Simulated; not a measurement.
**SF6 (Im-3m): following an unstable mode**

Which phase does SF6 (Im-3m) fall into along its unstable mode, and how much energy does it gain?

Program: an electronic-structure code. Level of theory: DFT PBEsol, scalar-relativistic, plane waves, PAW. Results are calculated unless marked as measured.

Most raw output is cut from this account.

### Step 1. Starting point

It takes space group Im-3m (No. 229, cubic). Conventional cell: a = 6.321 Å, b = 6.321 Å, c = 6.321 Å, α = 90.00°, β = 90.00°, γ = 90.00°. S has 6 F at 1.58 Å nearest. F has 1 S at 1.58 Å nearest. Farther neighbours and most contacts between anions are not listed.

### Step 2. Modes at Γ

The cell comes from relaxations at this level that are not shown. The zone centre is the only wavevector solved here; it holds the modes that light can see, as far as symmetry allows. The response to a homogeneous field gives the Born charges and the dielectric tensor, and its change with displacement the Raman tensors.

Input file input.yaml:

```yaml
crystal:
  lattice:
    - [-3.1604623201, 3.1604623201, 3.1604623201]
    - [3.1604623201, -3.1604623201, 3.1604623201]
    - [3.1604623201, 3.1604623201, -3.1604623201]
  atoms:
    - { symbol: S, position: [0.0, 0.0, 0.0] }
    - { symbol: F, position: [0.7497239877, 0.7497239877, 0.0] }
    - { symbol: F, position: [0.2502760123, 0.2502760123, 0.0] }
    - { symbol: F, position: [0.0, 0.2502760123, 0.2502760123] }
    - { symbol: F, position: [0.0, 0.7497239877, 0.7497239877] }
    - { symbol: F, position: [0.7497239877, 0.0, 0.7497239877] }
    - { symbol: F, position: [0.2502760123, 0.0, 0.2502760123] }
kpoints:
  mp_grid: { grid: [4, 4, 4] }
hamiltonian:
  xc: pbesol
scf:
  occupations: { method: fixed }
output:
  eigenvalues: true
phonons:
  method: dfpt
  dielectric: true
  rigid_motions: translations
  raman: true
```

On the command line:

```bash
> dft run input.yaml --threads 4 --pin off --max-ram 7168MiB --backend cpu --events-out ev --progress --plain --runs-dir out
```

It took 57 s on 4 threads of Intel Xeon Platinum 8488C (Sapphire Rapids), shared host; peak memory 1.5 GiB; 3.2 min of CPU time.

A gap read on the k-mesh alone can miss the band edges.

This step gave:

| Item | Value |
| --- | --- |
| gap on the k-mesh | 6.440 eV |
| volume per atom | 18.04 Å³ |
| sum-rule residual before enforcement | 7.81e-5 eV/Å² |
| miss of the charge sum rule | 2.39e-5 e |
| point group | m-3m |
| highest optical mode at the zone centre (no LO-TO term) | 863.4 cm⁻¹ |
| lowest optical zone-centre mode | -11.3 cm⁻¹ |
| mean high-frequency dielectric constant | 1.578 |
| largest Born charge (third of the trace) | 3.738 e |
| top of the zone-centre spectrum with the field | 939.8 cm⁻¹ |

Without the LO-TO term. Patterns of degenerate modes are one choice out of their space. The modes at Γ (shares of kinetic energy by element, %) (negative means imaginary):

```
mode  frequency (cm⁻¹)  symmetry  S %  F %
   1             -11.3       T1g    0  100
   2             -11.3       T1g    0  100
   3             -11.3       T1g    0  100
   4               0.0  acoustic   22   78
   5               0.0  acoustic   22   78
   6               0.0  acoustic   22   78
   7             322.1       T2u    0  100
   8             322.1       T2u    0  100
   9             322.1       T2u    0  100
  10             488.7       T2g    0  100
  11             488.7       T2g    0  100
  12             488.7       T2g    0  100
  13             570.8       T1u   16   84
  14             570.8       T1u   16   84
  15             570.8       T1u   16   84
  16             600.1        Eg    0  100
  17             600.1        Eg    0  100
  18             725.9       A1g    0  100
  19             863.4       T1u   62   38
  20             863.4       T1u   62   38
  21             863.4       T1u   62   38
```

Displacements in mode 8 (322.1 cm⁻¹), the largest set to 1:
```
S1   0.00  0.00  0.00
F2  -0.36 -1.00  0.00
F3  -0.36 -1.00  0.00
F4   0.00  1.00  0.63
F5   0.00  1.00  0.63
F6   0.36  0.00 -0.63
F7   0.36  0.00 -0.63
```

Displacements in mode 15 (570.8 cm⁻¹), the largest set to 1:
```
S1   0.00 -0.45  0.71
F2   0.00  0.51  1.00
F3   0.00  0.51  1.00
F4   0.00  0.51 -0.80
F5   0.00  0.51 -0.80
F6   0.00 -0.63 -0.80
F7   0.00 -0.63 -0.80
```

Before it was imposed, the acoustic sum rule was missed by 7.8e-5 eV/Å² and the charge sum rule by 2.4e-5 e. Small misses are needed for a sound result but don't prove that mesh and cutoff are converged. The lowest optical mode is imaginary, 11.3i cm⁻¹, so the energy falls along it.

### Step 3. The mode frozen in, largest atomic shift 0 Å

The mode followed lies at Γ with frequency 11.3i cm⁻¹ and is 3-fold degenerate, the softest among the wavevectors solved. At small amplitude the distorted cell has space group no. 148 by a symmetry search on the positions. The undistorted cell that holds it gives the zero of energy on the same k mesh.

input.yaml: that of step 2 with these lines changed.

```diff
@@ -18,9 +18,6 @@
 scf:
-  occupations: { method: fixed }
+  occupations: { method: gaussian, width: 0.02 }
 output:
+  forces: true
+  stress: true
   eigenvalues: true
-phonons:
-  method: dfpt
-  dielectric: true
-  rigid_motions: translations
-  raman: true
```

The job ended after 0.46 s (4 threads; peak memory 0.44 GiB; 1.4 s of CPU time).

Numbers from this step:

```yaml
pressure: 0.009564 GPa
energy_from_the_undistorted_cell: 0 meV/atom
```

At this level the gap is 6.44 eV on the k-mesh of the self-consistent run, which can miss the band edges.

### Step 4. The mode frozen in, largest atomic shift 0.04 Å

The atoms are moved along the unstable eigenvector, the largest shift by 0.04 Å, with the cell fixed.

input.yaml, the sections that differ from step 3:

```yaml
crystal:
  lattice:
    - [-3.1604623201, 3.1604623201, 3.1604623201]
    - [3.1604623201, -3.1604623201, 3.1604623201]
    - [3.1604623201, 3.1604623201, -3.1604623201]
  atoms:
    - { symbol: S, position: [0.0, 0.0, 0.0] }
    - { symbol: F, position: [0.745249283, 0.7541986924, 0.0] }
    - { symbol: F, position: [0.254750717, 0.2458013076, 0.0] }
    - { symbol: F, position: [0.0089494094, 0.254750717, 0.254750717] }
    - { symbol: F, position: [-0.0089494094, 0.745249283, 0.745249283] }
    - { symbol: F, position: [0.7541986924, 0.0089494094, 0.7541986924] }
    - { symbol: F, position: [0.2458013076, -0.0089494094, 0.2458013076] }
# kpoints, hamiltonian, scf, output: as in step 3
```

Run time: 0.64 s. Hardware: 4 threads; peak memory 0.47 GiB.

Numbers from this step:

```
pressure                         : -0.06453 GPa
gap on the k-mesh                : 6.428 eV
energy from the undistorted cell : -0.001 meV/atom
```

The energy, extrapolated to zero smearing, is 0.00 meV/atom against the undistorted cell.

The run ends at a pressure of -0.06 GPa, with forces up to 0.019 eV/Å.

### Step 5. Energy along the mode, all amplitudes (two of the runs are shown above)

An imaginary frequency means negative curvature, so the energy should fall and then rise again as anharmonic terms take over.

Numbers from this step:

```
depth at the lowest point sampled  : 0.001 meV/atom
largest atomic shift at that point : 0.04 Å
```

Table of energy from the parent by largest atomic shift:

```
largest atomic shift (Å)  energy from the parent (meV/atom)
                  0.0000                                  0
                  0.0400                             -0.001
                  0.0800                              0.056
                  0.1400                              0.663
                  0.2200                               4.16
```

Displacement at unit largest shift by atom:

```
atom   x (Å)   y (Å)   z (Å)   size
  S1   0.000   0.000   0.000  0.000
  F2   0.707  -0.707   0.000  1.000
  F3  -0.707   0.707   0.000  1.000
  F4   0.000   0.707   0.707  1.000
  F5   0.000  -0.707  -0.707  1.000
  F6   0.707   0.000   0.707  1.000
  F7  -0.707   0.000  -0.707  1.000
```

### Step 6. Outcome

| Quantity | Value |
| --- | --- |
| unstable mode of the parent | q = (0, 0, 0), 11i cm⁻¹ |
| depth at the lowest point sampled | 0.001 meV/atom |
| largest atomic shift at that point | 0.04 Å |

Freezing this pattern in gains under 0.02 meV/atom on the steps tried, so a well, if there is one, is too shallow to show. Molecules or layers are held here by dispersion, which a functional without a dispersion term lacks, so the volume and the soft modes are poorly fixed (LDA binds such crystals far too tightly, GGAs too loosely). These are harmonic frequencies at zero temperature: anharmonic shifts, linewidths and thermal expansion are left out.

[Logs are printed without paths, hosts, clocks, repeated set-up lines and the standing remarks that a program may print on its own settings, such as how far it seeks lower states.]

[Hosts, paths, dates, database ids (printed as entryN), source tags and the programs' standing remarks are cut or masked in the printed files.]
